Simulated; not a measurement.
# EuGe3Rh: which magnetic order is lowest

Wanted: the moments of EuGe3Rh and the energy of each order that was tried.

Program: an electronic-structure code. Level of theory: PBE with U = 6 eV on Eu f; plane-wave spin-polarised DFT, collinear, PAW, self-consistent single point; PAW set soft_1. Results are calculated unless marked as measured.

In doubt: couplings from runs with rigid moments are approximate, which bears on exchange couplings and what follows from them.

## Step 1: The structure

It takes space group I4mm (No. 107, tetragonal). Conventional cell: a = 4.410 Å, b = 4.410 Å, c = 10.070 Å, α = 90.00°, β = 90.00°, γ = 90.00°. Eu has 12 Ge at 3.23 to 3.41 Å and 5 Rh at 3.48 to 3.49 Å nearest. Nearest to Ge lie 2 Rh at 2.44 Å and 6 Ge at 2.72 to 3.12 Å and 4 Eu at 3.29 to 3.41 Å. Nearest to Ge lie 1 Rh at 2.39 Å and 4 Ge at 2.72 Å and 4 Eu at 3.23 Å. Nearest to Rh lie 5 Ge at 2.39 to 2.44 Å and 5 Eu at 3.48 to 3.49 Å. Farther neighbours are not listed.

## Step 2: Run 1 (ferro +)

The first start has every moment pointing the same way.

Input file input.yaml:

```yaml
crystal:
  lattice:
    - [-2.20491697, 2.20491697, 5.03500191]
    - [2.20491697, -2.20491697, 5.03500191]
    - [2.20491697, 2.20491697, -5.03500191]
  atoms:
    - { symbol: Eu, position: [0.00195683, 0.00195683, 0.0], spin: 7.0 }
    - { symbol: Ge, position: [0.24426867, 0.74426867, 0.5] }
    - { symbol: Ge, position: [0.74426867, 0.24426867, 0.5] }
    - { symbol: Ge, position: [0.58653914, 0.58653914, 0.0] }
    - { symbol: Rh, position: [0.3487667, 0.3487667, 0.0] }
magnetization:
  spin_polarized: true
kpoints:
  mp_grid: { grid: [10, 10, 10] }
hamiltonian:
  xc: pbe
  hubbard:
    sites: [{ species: Eu, l: f, u_eff: 6.0 }]
    projectors: ortho-atomic
  pseudopotentials: { kind: paw, paw: { folder: soft_1 } }
scf:
  occupations: { method: fermi_dirac, width: 0.05 }
  lower_state_search: "off"
checkpoint:
  write: ground.run
  compress: false
  write_wavefunctions: false
  write_every: 100000
```

On the command line:

```
dft run input.yaml --threads 4 --pin off --max-ram 8192MiB --backend cpu --events-out ev --progress --plain --runs-dir out
```

Numbers of over 12 decimals in the logs are rounded to 6 here.

Log:

```text
Engine: dft, aarch64-unknown-linux-gnu
Pseudopotentials: kind: paw
Pseudopotential: Eu, paw, valence charge 17, recommended cutoff 420 eV (normal), soft_1/Eu.paw
Pseudopotential: Ge, paw, valence charge 14, recommended cutoff 420 eV (normal), soft_1/Ge.paw
Pseudopotential: Rh, paw, valence charge 17, recommended cutoff 420 eV (normal), soft_1/Rh.paw
Functional definition: PBE
  parameter kappa = 0.804
  parameter beta = 0.066725
  exchange = pbe_x(kappa = kappa, mu = beta*pi^2/3)
  correlation = pbe_c(beta = beta)
Crystal: 5 atoms, lattice volume = 97.914 Å³
Basis set: ecut = 420 eV, 1929 PW (Γ)
Bands: 50, of which v1, the nominal top of the filled ones, is band 38 counted from 1 (37 counted from 0)
Symmetry: 8 space group operations
Space group: I4mm (ITA 107), of the structure as read, at distance tolerance 4.6e-5 Å
Magnetic group: BNS 107.227 (UNI 887), of the structure as read, at distance tolerance 4.6e-5 Å
k-points: 102 of 1000 (time reversal used)
Non-local potential: Eu, projectors of the file, l = 0: 3, l = 1: 2, l = 2: 2, l = 3: 3
Non-local potential: Ge, projectors of the file, l = 0: 2, l = 1: 2, l = 2: 3, l = 3: 1
Non-local potential: Rh, projectors of the file, l = 0: 3, l = 1: 2, l = 2: 2, l = 3: 1
PAW form: soft (Blöchl's): semilocal exchange-correlation on the pseudo side does not see the compensation charge
PAW one-centre angular grid: Eu, 590 points (default); XC on 64 Gauss nodes
PAW one-centre angular grid: Ge, 590 points (default); XC on 64 Gauss nodes
PAW one-centre angular grid: Rh, 590 points (default); XC on 64 Gauss nodes
Initial density: superposition of atomic densities (chi_scale 0.1, normalization cell)
Starting moments: Σ|m| = 7 μB on 1 of 5 sites
Initial wavefunctions: pseudopotential atomic-orbital guess
Functional: x = pbe(κ = 0.804, μ = 0.219515), c = pbe(β = 0.066725)
SCF iter   1: F=—  HF=-28055.961041 eV  |F-HF|=—  |Δ(HF+E_count)|=         —  Δρ=1.87e-1 (↑1.87e-1 ↓1.39e-1)  dr2=5.00e0  dr2_m=2.33e1  M=7.239 μB ∫|m|=7.529 μB  β_m=1.00  ethr=3.10e-3  ⟨swp⟩=6.1  Hψ=34663  notcnv=0  defer=2
preconditioner: auto → Kerker (q_TF=auto, 2.615 Å⁻¹)  [metal: Δε(μ)=0.004 eV  Ē_g=18.178 eV  σ=0.050 eV  W_gap=0.02  n_scr=32 (ndim 8)  ℏωp=30.5 eV  f_vac=0.000  D(μ)=1.75/eV (n_scr^D=10)]
spin=Collinear: Kerker preconditioning applied to the charge; magnetization (m = ρ↑ − ρ↓) channel mixes plain (no charge-response kernel on spin).
SCF iter   2: F=—  HF=-28049.655963 eV  |F-HF|=—  |Δ(HF+E_count)|=    6.31e0  Δρ=3.43e-2 (↑3.43e-2 ↓1.69e-2)  dr2=9.95e-1  dr2_m=4.09e-1  M=7.055 μB ∫|m|=7.310 μB  β_m=1.00  ethr=3.10e-3  ⟨swp⟩=3.0  Hψ=24519  notcnv=0  defer=958
SCF iter   3: F=—  HF=-28052.377869 eV  |F-HF|=—  |Δ(HF+E_count)|=    2.72e0  Δρ=1.32e-2 (↑1.32e-2 ↓8.32e-3)  dr2=4.51e-1  dr2_m=1.71e-2  M=7.011 μB ∫|m|=7.219 μB  β_m=1.00  ethr=1.31e-3  ⟨swp⟩=3.2  Hψ=19576  notcnv=0  defer=987
SCF iter   4: F=—  HF=-28054.183246 eV  |F-HF|=—  |Δ(HF+E_count)|=    1.81e0  Δρ=1.37e-2 (↑1.37e-2 ↓2.58e-3)  dr2=1.45e-1  dr2_m=3.88e-2  M=6.937 μB ∫|m|=7.133 μB  β_m=0.30  ethr=5.93e-4  ⟨swp⟩=4.2  Hψ=19598  notcnv=0  defer=979
SCF iter   5: F=—  HF=-28056.100866 eV  |F-HF|=—  |Δ(HF+E_count)|=    1.92e0  Δρ=3.42e-3 (↑3.29e-3 ↓3.42e-3)  dr2=1.16e-2  dr2_m=7.24e-3  M=6.978 μB ∫|m|=7.165 μB  β_m=1.00  ethr=1.91e-4  ⟨swp⟩=3.1  Hψ=18216  notcnv=0  defer=923
SCF iter   6: F=—  HF=-28056.886623 eV  |F-HF|=—  |Δ(HF+E_count)|=   7.86e-1  Δρ=2.45e-3 (↑2.45e-3 ↓1.65e-3)  dr2=4.48e-3  dr2_m=1.92e-3  M=6.972 μB ∫|m|=7.156 μB  β_m=0.30  ethr=1.52e-5  ⟨swp⟩=2.5  Hψ=20095  notcnv=0  defer=919
SCF iter   7: F=—  HF=-28057.293444 eV  |F-HF|=—  |Δ(HF+E_count)|=   4.07e-1  Δρ=2.07e-3 (↑2.07e-3 ↓1.39e-3)  dr2=1.53e-3  dr2_m=2.53e-3  M=6.966 μB ∫|m|=7.150 μB  β_m=0.30  ethr=5.89e-6  ⟨swp⟩=2.5  Hψ=22354  notcnv=0  defer=912
Mixer restart at iter 7: flushing history
spin-set hold released at iteration 7 (site moments contracting): the magnetisation degrees of freedom join the quasi-Newton model from the next iteration; the mixer history was flushed
SCF iter   8: F=—  HF=-28057.434005 eV  |F-HF|=—  |Δ(HF+E_count)|=   1.41e-1  Δρ=1.59e-3 (↑1.59e-3 ↓1.36e-3)  dr2=7.35e-4  dr2_m=1.82e-3  M=6.968 μB ∫|m|=7.151 μB  β_m=0.65  ethr=2.01e-6  ⟨swp⟩=2.2  Hψ=16217  notcnv=0  defer=909
SCF iter   9: F=—  HF=-28057.571595 eV  |F-HF|=—  |Δ(HF+E_count)|=   1.38e-1  Δρ=1.04e-3 (↑1.04e-3 ↓4.01e-4)  dr2=6.66e-4  dr2_m=4.30e-4  M=6.969 μB ∫|m|=7.149 μB  β_m=0.62  ethr=9.67e-7  ⟨swp⟩=3.0  Hψ=21593  notcnv=0  defer=909
SCF iter  10: F=—  HF=-28057.571391 eV  |F-HF|=—  |Δ(HF+E_count)|=   2.04e-4  Δρ=2.78e-4 (↑1.41e-4 ↓2.78e-4)  dr2=9.95e-5  dr2_m=1.68e-5  M=6.973 μB ∫|m|=7.153 μB  β_m=0.61  ethr=8.76e-7  ⟨swp⟩=2.1  Hψ=16973  notcnv=0  defer=900
SCF iter  11: F=—  HF=-28057.571449 eV  |F-HF|=—  |Δ(HF+E_count)|=   5.82e-5  Δρ=1.23e-4 (↑9.81e-5 ↓1.23e-4)  dr2=1.89e-5  dr2_m=8.87e-6  M=6.972 μB ∫|m|=7.152 μB  β_m=0.76  ethr=1.31e-7  ⟨swp⟩=2.1  Hψ=15266  notcnv=0  defer=883
SCF iter  12: F=—  HF=-28057.571466 eV  |F-HF|=—  |Δ(HF+E_count)|=   1.61e-5  Δρ=5.18e-5 (↑4.08e-5 ↓5.18e-5)  dr2=5.72e-6  dr2_m=9.39e-7  M=6.972 μB ∫|m|=7.153 μB  β_m=0.68  ethr=2.49e-8  ⟨swp⟩=2.0  Hψ=16274  notcnv=0  defer=883
SCF iter  13: F=—  HF=-28057.571465 eV  |F-HF|=—  |Δ(HF+E_count)|=   2.38e-7  Δρ=1.62e-5 (↑1.62e-5 ↓1.50e-5)  dr2=1.60e-6  dr2_m=7.93e-9  M=6.972 μB ∫|m|=7.153 μB  β_m=0.84  ethr=7.53e-9  ⟨swp⟩=2.0  Hψ=15985  notcnv=0  defer=883
SCF iter  14: F=—  HF=-28057.571465 eV  |F-HF|=—  |Δ(HF+E_count)|=   2.78e-8  Δρ=1.07e-5 (↑1.07e-5 ↓7.63e-6)  dr2=4.22e-7  dr2_m=9.63e-9  M=6.972 μB ∫|m|=7.153 μB  β_m=0.78  ethr=2.11e-9  ⟨swp⟩=2.0  Hψ=16172  notcnv=0  defer=883
SCF iter  15: F=-28057.571465 eV  HF=-28057.571465 eV  |F-HF|=4.48e-8  |Δ(HF+E_count)|=   4.24e-8  Δρ=3.36e-6 (↑2.93e-6 ↓3.36e-6)  dr2=6.66e-8  dr2_m=3.96e-10  M=6.972 μB ∫|m|=7.153 μB  ethr=1.32e-10  ⟨swp⟩=10.5  Hψ=47349  notcnv=0
SCF 1 converged in 15 iterations: F = -28057.571465 eV  dr2 = 6.66e-8
  greatest PAW one-centre occupation: 1.000 electrons in one spin orbital (limit 2), on the Eu atom at site 0 (counted from 0), in its partial waves of l = 0
SCF converged after 15 iterations
Magnetization: 6.9724 μB (41.4862 up, 34.5138 down)
Absolute magnetization: 7.1502 μB (∫|ρ↑−ρ↓|, with the PAW one-centre terms)
Spin contamination: 0.0737 ħ² per cell (⟨S²⟩ above its minimum at these occupations)
Per-site moments (μB) at R_I (Å): [(6.894389, 1.333389), (-0.011675, 1.007800), (-0.011675, 1.007800), (-0.0097103, 0.987677), (-0.027855, 0.987677)]
Free energy (F): -28057.571465 eV
Harris-Foulkes:  -28057.571465 eV  (|F-HF|=4.48e-8)
Internal energy: -28057.556591 eV  (E = F + TS)
E sigma→0 (E₀):  -28057.564028 eV
Entropy (-TS):   -0.014874 eV (-2.975 meV/atom)
Fermi energy:    13.212911 eV
--- Per-component energies (eV) ---
  E_band       = -451.378143
  E_kinetic    = 1113.350348
  E_local      = -9803.531808  (includes V_loc(G=0)·N_el)
  E_nonlocal   = 1627.681788
  E_hartree    = 4381.638389
  E_xc         = -566.542584
  E_vxc        = -623.890298  (∫ρ·V_xc dr)
  E_hubbard    = 0.248673  (on-site DFT+U / exact-exchange correction)
  E_vhub       = -20.322193  (the Hubbard potential's part of the band-sum identity)
  E_paw        = -16108.118915  (= ΣΔE_a)
  E_vpaw       = -1507.937359  (= ΣTr[D̂ρ^β])
  E_aug_tail   = 0.000194  (compensation charges beyond the density's cutoff)
  E_ewald      = -8702.282675
  E_smearing   = -0.014874  (= −TS)
  E_closure    = 0.000000  (closes the sum)
  Σ components = -28057.571465   (vs F -28057.571465, Δ=0.00e0)
Occupation matrices written to <dir>
```

It took 40 s on 4 threads of Arm Neoverse V2, shared host; peak memory 1.1 GiB; 2.6 min of CPU time.

Site moment by atom:

| atom | site moment (μB) |
| --- | --- |
| Eu1 | 6.89 |
| Ge2 | -0.01 |
| Ge3 | -0.01 |
| Ge4 | -0.01 |
| Rh5 | -0.03 |

The run ends ferromagnetic, with moments up to 6.89 μB.

## Step 3: Order 2, typed as antiferro q=(0,1/2,0) +−

Wavevectors q are in fractions of the reciprocal vectors of the first cell as typed.

Now an order with opposed moments, at the same cutoff and smearing.

This order needs a doubled cell of 10 atoms.

input.yaml, the sections that differ from step 2:

```yaml
crystal:
  lattice:
    - [-2.20491697, 2.20491697, 5.03500191]
    - [4.40983394, -4.40983394, 10.07000382]
    - [2.20491697, 2.20491697, -5.03500191]
  atoms:
    - { symbol: Eu, position: [0.00195683, 0.000978415, 0.0], spin: 7.0 }
    - { symbol: Eu, position: [0.00195683, 0.500978415, 0.0], spin: -7.0 }
    - { symbol: Ge, position: [0.24426867, 0.372134335, 0.5] }
    - { symbol: Ge, position: [0.24426867, 0.872134335, 0.5] }
    - { symbol: Ge, position: [0.74426867, 0.122134335, 0.5] }
    - { symbol: Ge, position: [0.74426867, 0.622134335, 0.5] }
    - { symbol: Ge, position: [0.58653914, 0.29326957, 0.0] }
    - { symbol: Ge, position: [0.58653914, 0.79326957, 0.0] }
    - { symbol: Rh, position: [0.3487667, 0.17438335, 0.0] }
    - { symbol: Rh, position: [0.3487667, 0.67438335, 0.0] }
kpoints:
  mp_grid: { grid: [10, 5, 10] }
# magnetization, hamiltonian, scf, checkpoint: as in step 2
```

Log:

```text
[...]
Crystal: 10 atoms, lattice volume = 195.828 Å³
Basis set: ecut = 420 eV, 3837 PW (Γ)
Bands: 100, of which v1, the nominal top of the filled ones, is band 76 counted from 1 (75 counted from 0)
Symmetry: 2 space group operations
[...]
k-points: 141 of 500 (time reversal used)
[...]
Starting moments: Σ|m| = 14 μB on 2 of 10 sites
Starting magnetic order: antiferromagnet; a translation exchanges its spin sublattices: spin-degenerate at every k-point
[...]
SCF iter   1: F=—  HF=-56111.998149 eV  |F-HF|=—  |Δ(HF+E_count)|=         —  Δρ=1.65e-1 (↑1.65e-1 ↓1.65e-1)  dr2=1.01e1  dr2_m=4.66e1  M=0.000 μB ∫|m|=15.019 μB  β_m=1.00  ethr=3.10e-3  ⟨swp⟩=5.7  Hψ=48020  notcnv=0  defer=88
[...]
SCF iter  16: F=-56115.147958 eV  HF=-56115.147958 eV  |F-HF|=4.17e-9  |Δ(HF+E_count)|=  8.00e-11  Δρ=6.93e-7 (↑6.93e-7 ↓6.93e-7)  dr2=5.49e-9  dr2_m=2.58e-10  M=0.000 μB ∫|m|=14.300 μB  ethr=6.58e-11  ⟨swp⟩=12.8  Hψ=68990  notcnv=0
SCF 1 converged in 16 iterations: F = -56115.147958 eV  dr2 = 5.49e-9
[...]
SCF converged after 16 iterations
Magnetization: 0.0000 μB (76.0000 up, 76.0000 down)
Absolute magnetization: 14.3057 μB (∫|ρ↑−ρ↓|, with the PAW one-centre terms)
[...]
Per-site moments (μB) at R_I (Å): [(6.901114, 1.333389), (-6.901114, 1.333389), (0.00227823, 1.007800), (-0.00227823, 1.007800), (-0.00352538, 1.007800), (0.00352538, 1.007800), (0.00111531, 0.987677), (-0.00111531, 0.987677), (-0.00134785, 0.987677), (0.00134785, 0.987677)]
Free energy (F): -56115.147958 eV
[...]
Internal energy: -56115.117881 eV  (E = F + TS)
E sigma→0 (E₀):  -56115.132919 eV
Entropy (-TS):   -0.030076 eV (-3.008 meV/atom)
Fermi energy:    13.216091 eV
[...]
Occupation matrices written to <dir>
```

It took 2.1 min on 4 threads; peak memory 3.8 GiB.

Site moment by atom:

| atom | site moment (μB) |
| --- | --- |
| Eu1 | 6.90 |
| Eu2 | -6.90 |
| Ge3 | 0.00 |
| Ge4 | 0.00 |
| Ge5 | 0.00 |
| Ge6 | 0.00 |
| Ge7 | 0.00 |
| Ge8 | 0.00 |
| Rh9 | 0.00 |
| Rh10 | 0.00 |

The run ends antiferromagnetic, with moments up to 6.90 μB, 0.503 meV an atom below the first run in free energy.

## Step 4: Order 3, typed as antiferro q=(0,0,1/2) +−

The density is converged from the given moments; the state reached depends on that start.

This order needs a doubled cell of 10 atoms.

This run holds the same structure in another cell (b 11.845 → 5.922 Å, c 5.922 → 11.845 Å).

input.yaml, the sections that differ from step 3:

```yaml
crystal:
  lattice:
    - [-2.20491697, 2.20491697, 5.03500191]
    - [2.20491697, -2.20491697, 5.03500191]
    - [4.40983394, 4.40983394, -10.07000382]
  atoms:
    - { symbol: Eu, position: [0.00195683, 0.00195683, 0.0], spin: 7.0 }
    - { symbol: Eu, position: [0.00195683, 0.00195683, 0.5], spin: -7.0 }
    - { symbol: Ge, position: [0.24426867, 0.74426867, 0.25] }
    - { symbol: Ge, position: [0.24426867, 0.74426867, 0.75] }
    - { symbol: Ge, position: [0.74426867, 0.24426867, 0.25] }
    - { symbol: Ge, position: [0.74426867, 0.24426867, 0.75] }
    - { symbol: Ge, position: [0.58653914, 0.58653914, 0.0] }
    - { symbol: Ge, position: [0.58653914, 0.58653914, 0.5] }
    - { symbol: Rh, position: [0.3487667, 0.3487667, 0.0] }
    - { symbol: Rh, position: [0.3487667, 0.3487667, 0.5] }
kpoints:
  mp_grid: { grid: [10, 10, 5] }
# magnetization, hamiltonian, scf, checkpoint: as in step 3
```

Log:

```text
[...]
Crystal: 10 atoms, lattice volume = 195.828 Å³
Basis set: ecut = 420 eV, 3827 PW (Γ)
Bands: 100, of which v1, the nominal top of the filled ones, is band 76 counted from 1 (75 counted from 0)
Symmetry: 4 space group operations
[...]
k-points: 93 of 500 (time reversal used)
[...]
Starting moments: Σ|m| = 14 μB on 2 of 10 sites
[...]
Free energy (F): -56115.147592 eV
[...]
Internal energy: -56115.117809 eV  (E = F + TS)
E sigma→0 (E₀):  -56115.132701 eV
Entropy (-TS):   -0.029783 eV (-2.978 meV/atom)
Fermi energy:    13.215874 eV
[...]
Occupation matrices written to <dir>
[key lines of the parts left out:]
SCF converged after 16 iterations
Magnetization: 0.0000 μB (76.0000 up, 76.0000 down)
```

It took 76 s on 4 threads; peak memory 2.7 GiB.

Site moment by atom:

| atom | site moment (μB) |
| --- | --- |
| Eu1 | 6.90 |
| Eu2 | -6.90 |
| Ge3 | 0.00 |
| Ge4 | 0.00 |
| Ge5 | 0.00 |
| Ge6 | 0.00 |
| Ge7 | 0.00 |
| Ge8 | 0.00 |
| Rh9 | -0.01 |
| Rh10 | 0.01 |

The run ends antiferromagnetic, with moments up to 6.90 μB, 0.466 meV an atom below the first run in free energy.

## Step 5: Order 4, typed as antiferro q=(1/2,1/2,1/2) +−

A self-consistent run from these starting moments shows which magnetic state they lead to.

The cell is doubled to 10 atoms to hold this order.

This run holds the same structure in another cell (a 5.922 → 11.845 Å, b 5.922 → 10.070 Å, c 11.845 → 4.410 Å, α 136.3 → 90.0°, β 136.3 → 68.1°, γ 63.5 → 31.8°).

input.yaml, the sections that differ from step 4:

```yaml
crystal:
  lattice:
    - [-4.40983394, 4.40983394, 10.07000382]
    - [0.0, 0.0, 10.07000382]
    - [0.0, 4.40983394, 0.0]
  atoms:
    - { symbol: Eu, position: [0.0, 0.00195683, 0.0], spin: 7.0 }
    - { symbol: Eu, position: [0.5, 0.00195683, 0.0], spin: -7.0 }
    - { symbol: Ge, position: [0.5, 0.74426867, 0.5] }
    - { symbol: Ge, position: [0.0, 0.74426867, 0.5] }
    - { symbol: Ge, position: [0.0, 0.24426867, 0.5] }
    - { symbol: Ge, position: [0.5, 0.24426867, 0.5] }
    - { symbol: Ge, position: [0.0, 0.58653914, 0.0] }
    - { symbol: Ge, position: [0.5, 0.58653914, 0.0] }
    - { symbol: Rh, position: [0.0, 0.3487667, 0.0] }
    - { symbol: Rh, position: [0.5, 0.3487667, 0.0] }
kpoints:
  mp_grid: { grid: [5, 10, 10] }
# magnetization, hamiltonian, scf, checkpoint: as in step 4
```

Log:

```text
[...]
Free energy (F): -56115.148232 eV
[...]
Internal energy: -56115.118120 eV  (E = F + TS)
E sigma→0 (E₀):  -56115.133176 eV
Entropy (-TS):   -0.030113 eV (-3.011 meV/atom)
Fermi energy:    13.212354 eV
[...]
Occupation matrices written to <dir>
[key lines of the parts left out:]
SCF converged after 18 iterations
Magnetization: 0.0000 μB (76.0000 up, 76.0000 down)
```

The job ended after 66 s (4 threads; peak memory 2 GiB).

The run ends antiferromagnetic, with moments up to 6.90 μB, 0.530 meV an atom below the first run in free energy.

## Step 6: Energies of the orders

Lowest of the starts tried; no proof of the ground state. Ranking, by row:

| typed order | final state | order kept | energy over the lowest (meV an atom) | energy (meV a magnetic atom) | largest moment (μB) | net moment (μB a cell) | atoms |
| --- | --- | --- | --- | --- | --- | --- | --- |
| antiferro q=(1/2,1/2,1/2) +- | antiferromagnetic | yes | 0 | 0 | 6.9 | 0 | 10 |
| antiferro q=(0,1/2,0) +- | antiferromagnetic | yes | 0.027 | 0.137 | 6.901 | 0 | 10 |
| antiferro q=(0,0,1/2) +- | antiferromagnetic | yes | 0.064 | 0.32 | 6.902 | 0 | 10 |
| ferro + | ferromagnetic | yes | 0.53 | 2.651 | 6.894 | 6.972 | 5 |

## Step 7: Check by the couplings

Couplings from a run on the lowest state (rigid moments), the nearest shells, then any above a tenth of the largest J:

| pair | distance (Å) | mean J (meV) | range within the shell (meV) |
| --- | --- | --- | --- |
| Eu–Eu | 4.41 | -0.00938 | 0 |
| Eu–Eu | 5.92 | -0.0539 | 0 |
| Eu–Eu | 6.24 | -0.0839 | 0 |
| Eu–Eu | 8.60 | -0.0504 | 0 |
| Eu–Eu | 8.82 | 0.00949 | 0 |
| Eu–Eu | 9.86 | -0.0120 | 0 |
| Eu–Eu | 10.07 | 0.0387 | 0 |
| Eu–Eu | 10.62 | -0.0179 | 0 |

With E = −Σ J e·e over ordered pairs, summed pair by pair out to 10.99 Å, the orders cost (meV a magnetic atom):

| typed order | self-consistent | from the couplings |
| --- | --- | --- |
| antiferro q=(1/2,1/2,1/2) +- | 0.0 | 0.0 |
| antiferro q=(0,1/2,0) +- | 0.1 | 0.6 |
| antiferro q=(0,0,1/2) +- | 0.3 | 0.9 |
| ferro + | 2.7 | 2.8 |

## Step 8: Results

| Quantity | Value |
| --- | --- |
| lowest state found | antiferromagnetic (typed antiferro q=(1/2,1/2,1/2) +−) |
| largest site moment in that state | 6.90 μB |
| net moment a cell in that state | 0 μB |
| next state | antiferromagnetic, 0.137 meV a magnetic atom higher |

What this shows: Of the runs that finished, the antiferromagnetic state from the start «antiferro q=(1/2,1/2,1/2) +−» lies lowest, with moments up to 6.90 μB, 0.14 meV a magnetic atom below the next, another antiferromagnetic state. The two lowest states lie so close that the mesh, the functional or spin–orbit coupling could swap them. The moments on Eu change by no more than 1 % between the orders, so they keep their size. A coupling run on the lowest state with moments reads a negative rotation (-0.34 meV a cell at q = (0.17, 0.17, 0.00) of its cell, a point of a coarse mesh), so another order, collinear or not, may lie lower; for orders in the ranking the self-consistent energies outweigh this reading. The couplings rank the orders as the self-consistent runs do; the largest miss is 0.614 meV, on an order at 0.320 meV.

What this leaves open: Only free energies at a smearing of 0.05 eV are compared; with states at the Fermi level the differences shift at zero width. Only 4 distinct end states were reached, which is no proof of the ground state: further patterns and wavevectors are not in the ranking. The cell is a computed entry of a database, at its computed volume; whether it is the phase that this substance takes at low temperature was not checked, so the results belong to this structure alone. The program's own search for lower states was off in the run that this rests on. The 4f shell is half filled, so it carries no orbital moment to first order.

[Logs and program files are shortened in this print: banners, set-up blocks, solver, clock and traceback lines can be left out without a mark of their own.]

[Logs are printed without paths, hosts, clocks, repeated set-up lines and the standing remarks that a program may print on its own settings, such as how far it seeks lower states.]

[Hosts, paths, dates, database ids (printed as entryN), source tags and the programs' standing remarks are cut or masked in the printed files.]

[Where a cell is said to come from a database of computed structures, the database is the Materials Project.]
